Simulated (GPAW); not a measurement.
# Cost against accuracy in the optics of MnHg, part 2 of 2

How far do the settings move the optical read-outs of MnHg?

GPAW 26.7.0; DFT, RPBE, plane-wave PAW (GPAW data sets), scalar-relativistic, RPA, optical limit.

So far. Step 2 (Ground state): There are states at the Fermi level within the smearing, so the occupations stay smeared and the carriers get a Drude term.

### Step 8. Local-field cutoff, 20 eV (continued)

The runs together. Im ε against photon energy; read off at these points:

| photon energy (eV) | base run | local-field cutoff, 20 eV |
| --- | --- | --- |
| 0.5 | 72.0 | 72.0 |
| 1.0 | 18.7 | 18.8 |
| 1.5 | 9.28 | 9.33 |
| 2.0 | 12.4 | 12.5 |
| 2.5 | 10.1 | 10.2 |
| 3.0 | 9.90 | 9.91 |
| 3.5 | 10.9 | 10.8 |
| 4.0 | 13.9 | 14.1 |
| 4.5 | 18.3 | 18.2 |
| 5.0 | 7.54 | 7.24 |
| 5.5 | 5.28 | 5.08 |
| 6.0 | 4.06 | 3.92 |
| 6.5 | 3.33 | 3.26 |
| 7.0 | 3.13 | 3.04 |
| 7.5 | 2.48 | 2.44 |
| 8.0 | 2.02 | 2.08 |
| 8.5 | 2.21 | 2.20 |
| 9.0 | 1.83 | 1.85 |
| 9.5 | 1.18 | 1.17 |
| 10.0 | 1.03 | 1.04 |
| 10.5 | 1.14 | 1.15 |
| 11.0 | 0.982 | 1.01 |
| 11.5 | 0.872 | 0.900 |
| 12.0 | 0.859 | 0.889 |
| 12.5 | 0.973 | 1.03 |
| 13.0 | 0.924 | 0.980 |
| 13.5 | 0.881 | 0.967 |
| 14.0 | 0.906 | 0.990 |
| 14.5 | 0.997 | 1.08 |
| 15.0 | 0.898 | 0.982 |
| 15.5 | 0.736 | 0.801 |
| 16.0 | 0.667 | 0.726 |
| 16.5 | 0.726 | 0.807 |
| 17.0 | 0.659 | 0.726 |
| 17.5 | 0.592 | 0.645 |
| 18.0 | 0.521 | 0.573 |
| 18.5 | 0.569 | 0.627 |
| 19.0 | 0.610 | 0.669 |
| 19.5 | 0.616 | 0.670 |

### Step 9. Coarser mesh, 6×6×6

A change of the response mesh tests the sum over the zone.

This step: DFT, RPBE, plane-wave PAW (GPAW data sets), scalar-relativistic, bands at fixed density (GPAW 26.7.0).

Contents of nscf.py:

```python
from ase.dft.bandgap import bandgap
from gpaw import GPAW, FermiDirac

calc = GPAW('gs.gpw').fixed_density(kpts={'size': (6, 6, 6), 'gamma': True}, nbands=43, convergence={'bands': 37},
                                    occupations=FermiDirac(0.05), txt='nscf.txt')
print('gap (eV)', bandgap(calc, output=None)[0])
print('direct gap (eV)', bandgap(calc, direct=True, output=None)[0])
print('top band over the Fermi level (eV)', min(calc.get_eigenvalues(kpt=k)[36] for k in range(len(calc.get_ibz_k_points()))) - calc.get_fermi_level())
calc.write('full.gpw', mode='all')
```

Command:

```sh
$ OMP_NUM_THREADS=1 python nscf.py
```

Numbers of over 12 decimals in the logs are rounded to 6 here.

Log:

```text
Diagonalizing LCAO Hamiltonian
Converting LCAO to pw mode
convergence criteria:
- Maximum integral of absolute [eigenst]ate change: 4e-08 eV^2 / valence electron
maximum number of iterations: 150

SCF iterations
|iter     |      energy | eigst |  dens |  magmom |
|iter:   1||             | +3.12 |       |  +3.9075|
|iter:   2||             | +1.69 |       |  +3.9075|
|iter:   3||             | +0.74 |       |  +3.9075|
[...]
|iter:  10||             | -5.78 |       |  +3.9075|
|iter:  11||             | -6.69 |       |  +3.9075|
|iter:  12||             | -7.42c|       |  +3.9075|
SCF steps: 12
  __  _  _
 | _ |_)|_||  |
 |__||  | ||/\| - 26.7.0

Versions:
  Python: 3.12.14
  ASE:    3.29.0
  Numpy:  2.5.5
  Scipy:  1.18.1
  Libxc:  7.0.0

Input parameters:
  mode=PW(ecut=500.0),
  convergence={'bands': 37},
  gpts=array([18, 18, 18]),
  kpts=MonkhorstPack(size=(6, 6, 6), gamma=True),
  maxiter=150,
  nbands=43,
  occupations=Occupations(name='fermi-dirac', width=0.05, fixmagmom=False),
  parallel={},
  xc=XC(name='RPBE')

--- standard output ---
gap (eV) 0.0
direct gap (eV) 0.0
top band over the Fermi level (eV) 28.046360
```

Run time: 57 s. Hardware: 1 thread of Arm Neoverse V2, shared host; peak memory 0.21 GiB.

### Step 10. Dielectric function on the coarser mesh, 6×6×6

This step: DFT, RPBE, plane-wave PAW (GPAW data sets), scalar-relativistic, RPA, optical limit (GPAW 26.7.0).

Contents of df.py:

```python
from gpaw.response.df import DielectricFunction

df = DielectricFunction('full.gpw', frequencies={'type': 'nonlinear', 'domega0': 0.03, 'omega2': 8},
                        ecut=50,
                        eta=0.05,
                        nbands=37,
                        rate=0.05,
                        txt='df.txt')
for direction in ['x']:
    df.get_dielectric_function(xc='RPA', direction=direction, filename=f'df_{direction}.csv')
```

Command:

```sh
$ OMP_NUM_THREADS=1 python df.py
```

Log:

```text
Using integrator: PointIntegrator
NonLinearFrequencyDescriptor(from 0.000 to 116.147 eV, 553 points)
Nonperiodic BCs:  [False False False]
Using integrator: PointIntegrator
NonLinearFrequencyDescriptor(from 0.000 to 116.147 eV, 553 points)
Nonperiodic BCs:  [False False False]
Using integrator: PointIntegrator

Calculating chi0 body with:
    Ground state adapter containing:
    Number of spins: 2
    Number of kpoints: 216
    Number of irreducible kpoints: 40
    Number of completely occupied states: 13
    Number of partially occupied states: 19

[...]
Integral kind: spectral function wings

Calculating drude chi0 with:
    Number of frequency points:553
    Plasma frequency decay rate: 0.05 eV

    Ground state adapter containing:
    Number of spins: 2
    Number of kpoints: 216
    Number of irreducible kpoints: 40
    Number of completely occupied states: 13
    Number of partially occupied states: 19

Symmetries of q_c:
    Direct symmetries (Uq -> q): 16
    Indirect symmetries (TUq -> q): 0
In total 16 allowed symmetries.

40 groups of equivalent kpoints. 81.481481% reduction.

Integral kind: intraband
Plasma frequency:
[[3.43-0.j 0.  +0.j 0.  +0.j]
 [0.  +0.j 3.43-0.j 0.  +0.j]
 [0.  +0.j 0.  +0.j 3.91+0.j]]
```

Elapsed: 12 s, on 1 thread; peak memory 0.26 GiB.

The sum runs over mesh points 0.32 Å⁻¹ apart with no interpolation, so peaks are partly noise of the mesh, and the Drude plasma energy, a sum over the Fermi surface, isn't converged.

The Im ε has structure finer than the step of the table below, so its rows give means over 1 eV, whole bins alone (the curve runs from 0.305 to 19.9 eV). Peaks (eV: height): base run 2.2: 14.5, 4.6: 19.3; dielectric function on the coarser mesh, 6×6×6 0.7: 120, 1.1: 53.5, 4.7: 20.8.

The runs together. The Im ε by photon energy; means over each step:

| photon energy (eV) | base run | dielectric function on the coarser mesh, 6×6×6 |
| --- | --- | --- |
| 1 | 22.9 | 31.3 |
| 2 | 10.0 | 10.2 |
| 3 | 10.0 | 7.59 |
| 4 | 11.4 | 11.4 |
| 5 | 9.03 | 8.98 |
| 6 | 4.13 | 4.18 |
| 7 | 2.95 | 2.36 |
| 8 | 2.31 | 2.44 |
| 9 | 1.73 | 2.02 |
| 10 | 1.13 | 1.08 |
| 11 | 0.988 | 0.811 |
| 12 | 0.921 | 0.950 |
| 13 | 0.922 | 1.01 |
| 14 | 0.923 | 0.993 |
| 15 | 0.887 | 0.651 |
| 16 | 0.685 | 0.774 |
| 17 | 0.640 | 0.713 |
| 18 | 0.547 | 0.451 |
| 19 | 0.614 | 0.630 |

### Step 11. What came out

In words: The carriers' damping of 0.05 eV is typed, not computed; it shapes the response at the lowest energies. Spin-orbit coupling is left out although heavy atoms are present. The magnetic state comes from one start and need not be the lowest. In this version of GPAW the matrix elements of the optical limit are incomplete, which can lower ε − 1 by up to a tenth where first-row anions or d states rule, and shift it by more in d metals. GPAW's carrier term has the form −ωp²/(ω + i·rate)², which damps like twice the rate and fails at low energy, so the curves leave the lowest energies out. In the base run the sum runs over mesh points 0.16 Å⁻¹ apart with no interpolation, so peaks are partly noise of the mesh, and the Drude plasma energy, a sum over the Fermi surface, isn't converged.

[Machine, clock and banner lines and Python warnings are left out of the logs.]

[Logs are printed without paths, hosts, clocks, repeated set-up lines and the standing remarks that a program may print on its own settings, such as how far it seeks lower states.]

[Hosts, paths, dates, database ids (printed as entryN), source tags and the programs' standing remarks are cut or masked in the printed files.]
